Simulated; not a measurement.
# Magnetic state of hypothetical CsMnS2 from several starts, part 2 of 2

Aim: find out whether hypothetical CsMnS2 carries moments, and which collinear order costs least.

Plane-wave spin-polarised DFT; first run at PBEsol with U = 4 eV on Mn d; each input names its own settings.

So far, largest site moment (μB): step 4 (order 1, typed as ferro +) 4.09.

**5. Start 2: antiferro q=(0,1/2,0) +−**

Level of this step: PBEsol with U = 4 eV on Mn d; plane-wave spin-polarised DFT, collinear, default PAW files, self-consistent single point.

Wavevectors q are in fractions of the reciprocal vectors of the first cell as typed.

Opposed moments come next; the k mesh has the same density, so that energies compare.

The shells start from the occupation matrices of the lowest run so far, in the hope that the orders share one orbital state.

This order needs a doubled cell of 8 atoms.

input.yaml reads:

```yaml
crystal:
  lattice:
    - [-1.92863639, 1.92863639, 7.18441448]
    - [3.85727278, -3.85727278, 14.36882896]
    - [1.92863639, 1.92863639, -7.18441448]
  atoms:
    - { symbol: Cs, position: [0.0, 0.0, 0.0] }
    - { symbol: Cs, position: [0.0, 0.5, 0.0] }
    - { symbol: Mn, position: [0.25, 0.375, 0.5], spin: 4.5 }
    - { symbol: Mn, position: [0.25, 0.875, 0.5], spin: -4.5 }
    - { symbol: S, position: [0.65361223, 0.326806115, 0.0] }
    - { symbol: S, position: [0.65361223, 0.826806115, 0.0] }
    - { symbol: S, position: [0.34638777, 0.173193885, 0.0] }
    - { symbol: S, position: [0.34638777, 0.673193885, 0.0] }
magnetization:
  spin_polarized: true
kpoints:
  mp_grid: { grid: [10, 5, 10] }
hamiltonian:
  xc: pbesol
  hubbard:
    occupation_matrices:
      a1_more:
        matrix:
          - [0.992, 0.0, 0.0, 0.0, 0.0]
          - [0.0, 0.9568, 0.0, 0.0, 0.0]
          - [0.0, 0.0, 0.9568, 0.0, 0.0]
          - [0.0, 0.0, 0.0, 0.9703, 0.0]
          - [0.0, 0.0, 0.0, 0.0, 0.9864]
      a1_less:
        matrix:
          - [0.0385, 0.0, 0.0, 0.0, 0.0]
          - [0.0, 0.1041, 0.0, 0.0, 0.0]
          - [0.0, 0.0, 0.1041, 0.0, 0.0]
          - [0.0, 0.0, 0.0, 0.1025, 0.0]
          - [0.0, 0.0, 0.0, 0.0, 0.0524]
    sites:
      - { site: 2, l: d, u_eff: 4.0, starting_ns: [{ spin: up, occupation_matrix: a1_more }, { spin: down, occupation_matrix: a1_less }] }
      - { site: 3, l: d, u_eff: 4.0, starting_ns: [{ spin: up, occupation_matrix: a1_less }, { spin: down, occupation_matrix: a1_more }] }
scf:
  occupations: { method: fermi_dirac, width: 0.1 }
  lower_state_search: "off"
checkpoint:
  write: ground.run
  compress: false
  write_wavefunctions: false
  write_every: 100000
```

Started as:

```bash
> dft run input.yaml --threads 2 --pin off --max-ram 5120MiB --backend cpu --events-out ev --progress --plain --runs-dir out
```

Numbers of over 12 decimals in the logs are rounded to 6 here.

Log:

```text
[...]
Crystal: 8 atoms, lattice volume = 213.787 Å³
Basis set: ecut = 420 eV, 4227 PW (Γ), FFT grids on a1+a3, a2+2a3, a3
Bands: 49, of which v1, the nominal top of the filled ones, is band 36 counted from 1 (35 counted from 0)
Symmetry: 2 space group operations
[...]
k-points: 141 of 500 (time reversal used)
[...]
Starting moments: Σ|m| = 9 μB on 2 of 8 sites
Starting magnetic order: antiferromagnet; a translation exchanges its spin sublattices: spin-degenerate at every k-point
[...]
SCF iter   1: F=—  HF=-22452.703986 eV  |F-HF|=—  |Δ(HF+E_count)|=         —  Δρ=1.73e-2 (↑1.73e-2 ↓1.73e-2)  dr2=7.81e0  dr2_m=1.78e-1  M=0.000 μB ∫|m|=9.560 μB  β_m=1.00  ethr=3.10e-3  ⟨swp⟩=7.1  Hψ=30002  notcnv=0  defer=328
[...]
SCF iter  16: F=-22451.276930 eV  HF=-22451.276930 eV  |F-HF|=8.22e-10  |Δ(HF+E_count)|=   1.51e-8  Δρ=1.41e-6 (↑1.41e-6 ↓1.41e-6)  dr2=3.64e-8  dr2_m=1.07e-9  M=0.000 μB ∫|m|=9.825 μB  ethr=1.39e-10  ⟨swp⟩=1.6  Hψ=15540  notcnv=0
SCF 1 converged in 16 iterations: F = -22451.276930 eV  dr2 = 3.64e-8
[...]
SCF converged after 16 iterations
Magnetization: 0.0000 μB (36.0000 up, 36.0000 down)
Absolute magnetization: 9.8235 μB (∫|ρ↑−ρ↓|, with the PAW one-centre terms)
[...]
Per-site moments (μB) at R_I (Å): [(0.000339396, 1.447348), (-0.000339396, 1.447348), (4.069825, 0.979443), (-4.069825, 0.979443), (-0.192822, 0.979443), (0.192822, 0.979443), (0.00807293, 0.979443), (-0.00807293, 0.979443)]
Free energy (F): -22451.276930 eV
[...]
Internal energy: -22451.064071 eV  (E = F + TS)
E sigma→0 (E₀):  -22451.170501 eV
Entropy (-TS):   -0.212859 eV (-26.607 meV/atom)
Fermi energy:    5.694005 eV
[...]
--- Specified on-site occupations, and those of the state reported ---
  electrons in the specified blocks: 10.5278 specified, 10.5573 found
  site 2 (l=d) ↓: largest change of an orbital's occupation 0.0079; electrons 0.4016 specified, 0.4158 found; spectral distance 0.0102
  site 3 (l=d) ↑: largest change of an orbital's occupation 0.0079; electrons 0.4016 specified, 0.4158 found; spectral distance 0.0102
[...]
Occupation matrices written to <dir>
```

The job ended after 94 s (2 threads of Arm Neoverse V2, shared host; peak memory 2.1 GiB).

Site moment by atom:

```csv
atom,site moment (μB)
Cs1,0.00
Cs2,0.00
Mn3,4.07
Mn4,-4.07
S5,-0.19
S6,0.19
S7,0.01
S8,-0.01
```

The run ends antiferromagnetic, with moments up to 4.07 μB, 27.2 meV an atom above the first run in free energy.

**6. Run 3 (antiferro q=(0,0,1/2) +−)**

A self-consistent run from these starting moments shows which magnetic state they lead to.

To compare like with like, the orbital state of the lowest run so far is carried over.

The cell is doubled to 8 atoms to hold this order.

This run holds the same structure in another cell (b 15.369 → 7.685 Å, c 7.685 → 15.369 Å).

input.yaml, the sections that differ from step 5:

```yaml
crystal:
  lattice:
    - [-1.92863639, 1.92863639, 7.18441448]
    - [1.92863639, -1.92863639, 7.18441448]
    - [3.85727278, 3.85727278, -14.36882896]
  atoms:
    - { symbol: Cs, position: [0.0, 0.0, 0.0] }
    - { symbol: Cs, position: [0.0, 0.0, 0.5] }
    - { symbol: Mn, position: [0.25, 0.75, 0.25], spin: 4.5 }
    - { symbol: Mn, position: [0.25, 0.75, 0.75], spin: -4.5 }
    - { symbol: S, position: [0.65361223, 0.65361223, 0.0] }
    - { symbol: S, position: [0.65361223, 0.65361223, 0.5] }
    - { symbol: S, position: [0.34638777, 0.34638777, 0.0] }
    - { symbol: S, position: [0.34638777, 0.34638777, 0.5] }
kpoints:
  mp_grid: { grid: [10, 10, 5] }
# magnetization, hamiltonian, scf, checkpoint: as in step 5
```

Log:

```text
[...]
Crystal: 8 atoms, lattice volume = 213.787 Å³
Basis set: ecut = 420 eV, 4207 PW (Γ), FFT grids on a1+a2+a3, a2, −a1+a2
Bands: 49, of which v1, the nominal top of the filled ones, is band 36 counted from 1 (35 counted from 0)
Symmetry: 4 space group operations
[...]
k-points: 93 of 500 (time reversal used)
[...]
Free energy (F): -22451.055859 eV
[...]
Internal energy: -22450.784084 eV  (E = F + TS)
E sigma→0 (E₀):  -22450.919972 eV
Entropy (-TS):   -0.271775 eV (-33.972 meV/atom)
Fermi energy:    5.544763 eV
[...]
--- Specified on-site occupations, and those of the state reported ---
  electrons in the specified blocks: 10.5278 specified, 10.5878 found
[...]
Occupation matrices written to <dir>
[key lines of the parts left out:]
SCF converged after 15 iterations
Magnetization: 0.0000 μB (36.0000 up, 36.0000 down)
```

The job ended after 63 s (2 threads; peak memory 1.5 GiB).

Site moment by atom:

```csv
atom,site moment (μB)
Cs1,0.00
Cs2,0.00
Mn3,4.08
Mn4,-4.08
S5,0.00
S6,0.00
S7,0.00
S8,0.00
```

The run ends antiferromagnetic, with moments up to 4.08 μB, 54.8 meV an atom above the first run in free energy.

**7. The states side by side**

Lowest of the starts tried; no proof of the ground state. Ranking, by row:

```csv
typed order,final state,order kept,energy over the lowest (meV an atom),energy (meV a magnetic atom),largest moment (μB),net moment (μB a cell),atoms
ferro +,ferromagnetic,yes,0,0,4.089,4.002,4
"antiferro q=(0,1/2,0) +-",antiferromagnetic,yes,27.2,108.8,4.07,0,8
"antiferro q=(0,0,1/2) +-",antiferromagnetic,yes,54.84,219.4,4.078,0,8
```

**8. Check by the couplings**

Couplings from a run on the lowest state (constrained moments), for some of the shells:

```csv
pair,distance (Å),mean J (meV),range within the shell (meV)
Mn–Mn,3.86,15.9,0
Mn–Mn,5.46,1.32,0
Mn–Mn,7.68,0.387,0
Mn–Mn,7.71,0.781,0
Mn–Mn,8.63,-0.00651,0
Mn–Mn,9.42,0.0916,0
Mn–Mn,10.89,0.253,0
```

With E = −Σ J e·e over ordered pairs, summed pair by pair out to 10.91 Å, the orders cost (meV a magnetic atom):

```csv
typed order,self-consistent,from the couplings
ferro +,0.0,0.0
"antiferro q=(0,1/2,0) +-",108.8,80.8
"antiferro q=(0,0,1/2) +-",219.4,133.9
```

**9. What came out**

| Quantity | Value |
| --- | --- |
| lowest state found | ferromagnetic (typed ferro +) |
| largest site moment in that state | 4.09 μB |
| net moment a cell in that state | 4 μB |
| next state | antiferromagnetic, 109 meV a magnetic atom higher |

**Reading.** Of the runs that finished, the ferromagnetic state from the start «ferro +» lies lowest, with moments up to 4.09 μB, 109 meV a magnetic atom below the next, an antiferromagnetic state. The moments on Mn change by no more than 1 % between the orders, so they keep their size. The couplings rank the orders as the self-consistent runs do; the largest miss is 85.5 meV, on an order at 219 meV. These are free energies at a smearing of 0.1 eV. Over both relaxations the volume changed by -16.8 %. The shortest Mn–Mn distance went from 4.19 to 3.86 Å.

To bear in mind: Only free energies at a smearing of 0.1 eV are compared; with states at the Fermi level the differences shift at zero width. Only the starts of this study were tried, which is no proof of the ground state: further patterns and wavevectors are not in the ranking. This state has no gap, for one spin at least. Whether the real crystal is a metal was not checked: correlation or a distortion that this level or cell lacks can open a gap in such compounds, and a U can create order in a metal. The compound is invented; its stability against other structures was not tested.

[Logs and program files are shortened in this print: banners, set-up blocks, solver, clock and traceback lines can be left out without a mark of their own.]

[Logs are printed without paths, hosts, clocks, repeated set-up lines and the standing remarks that a program may print on its own settings, such as how far it seeks lower states.]

[Hosts, paths, dates, database ids (printed as entryN), source tags and the programs' standing remarks are cut or masked in the printed files.]

[Where a cell is said to come from a database of computed structures, the database is the Materials Project.]
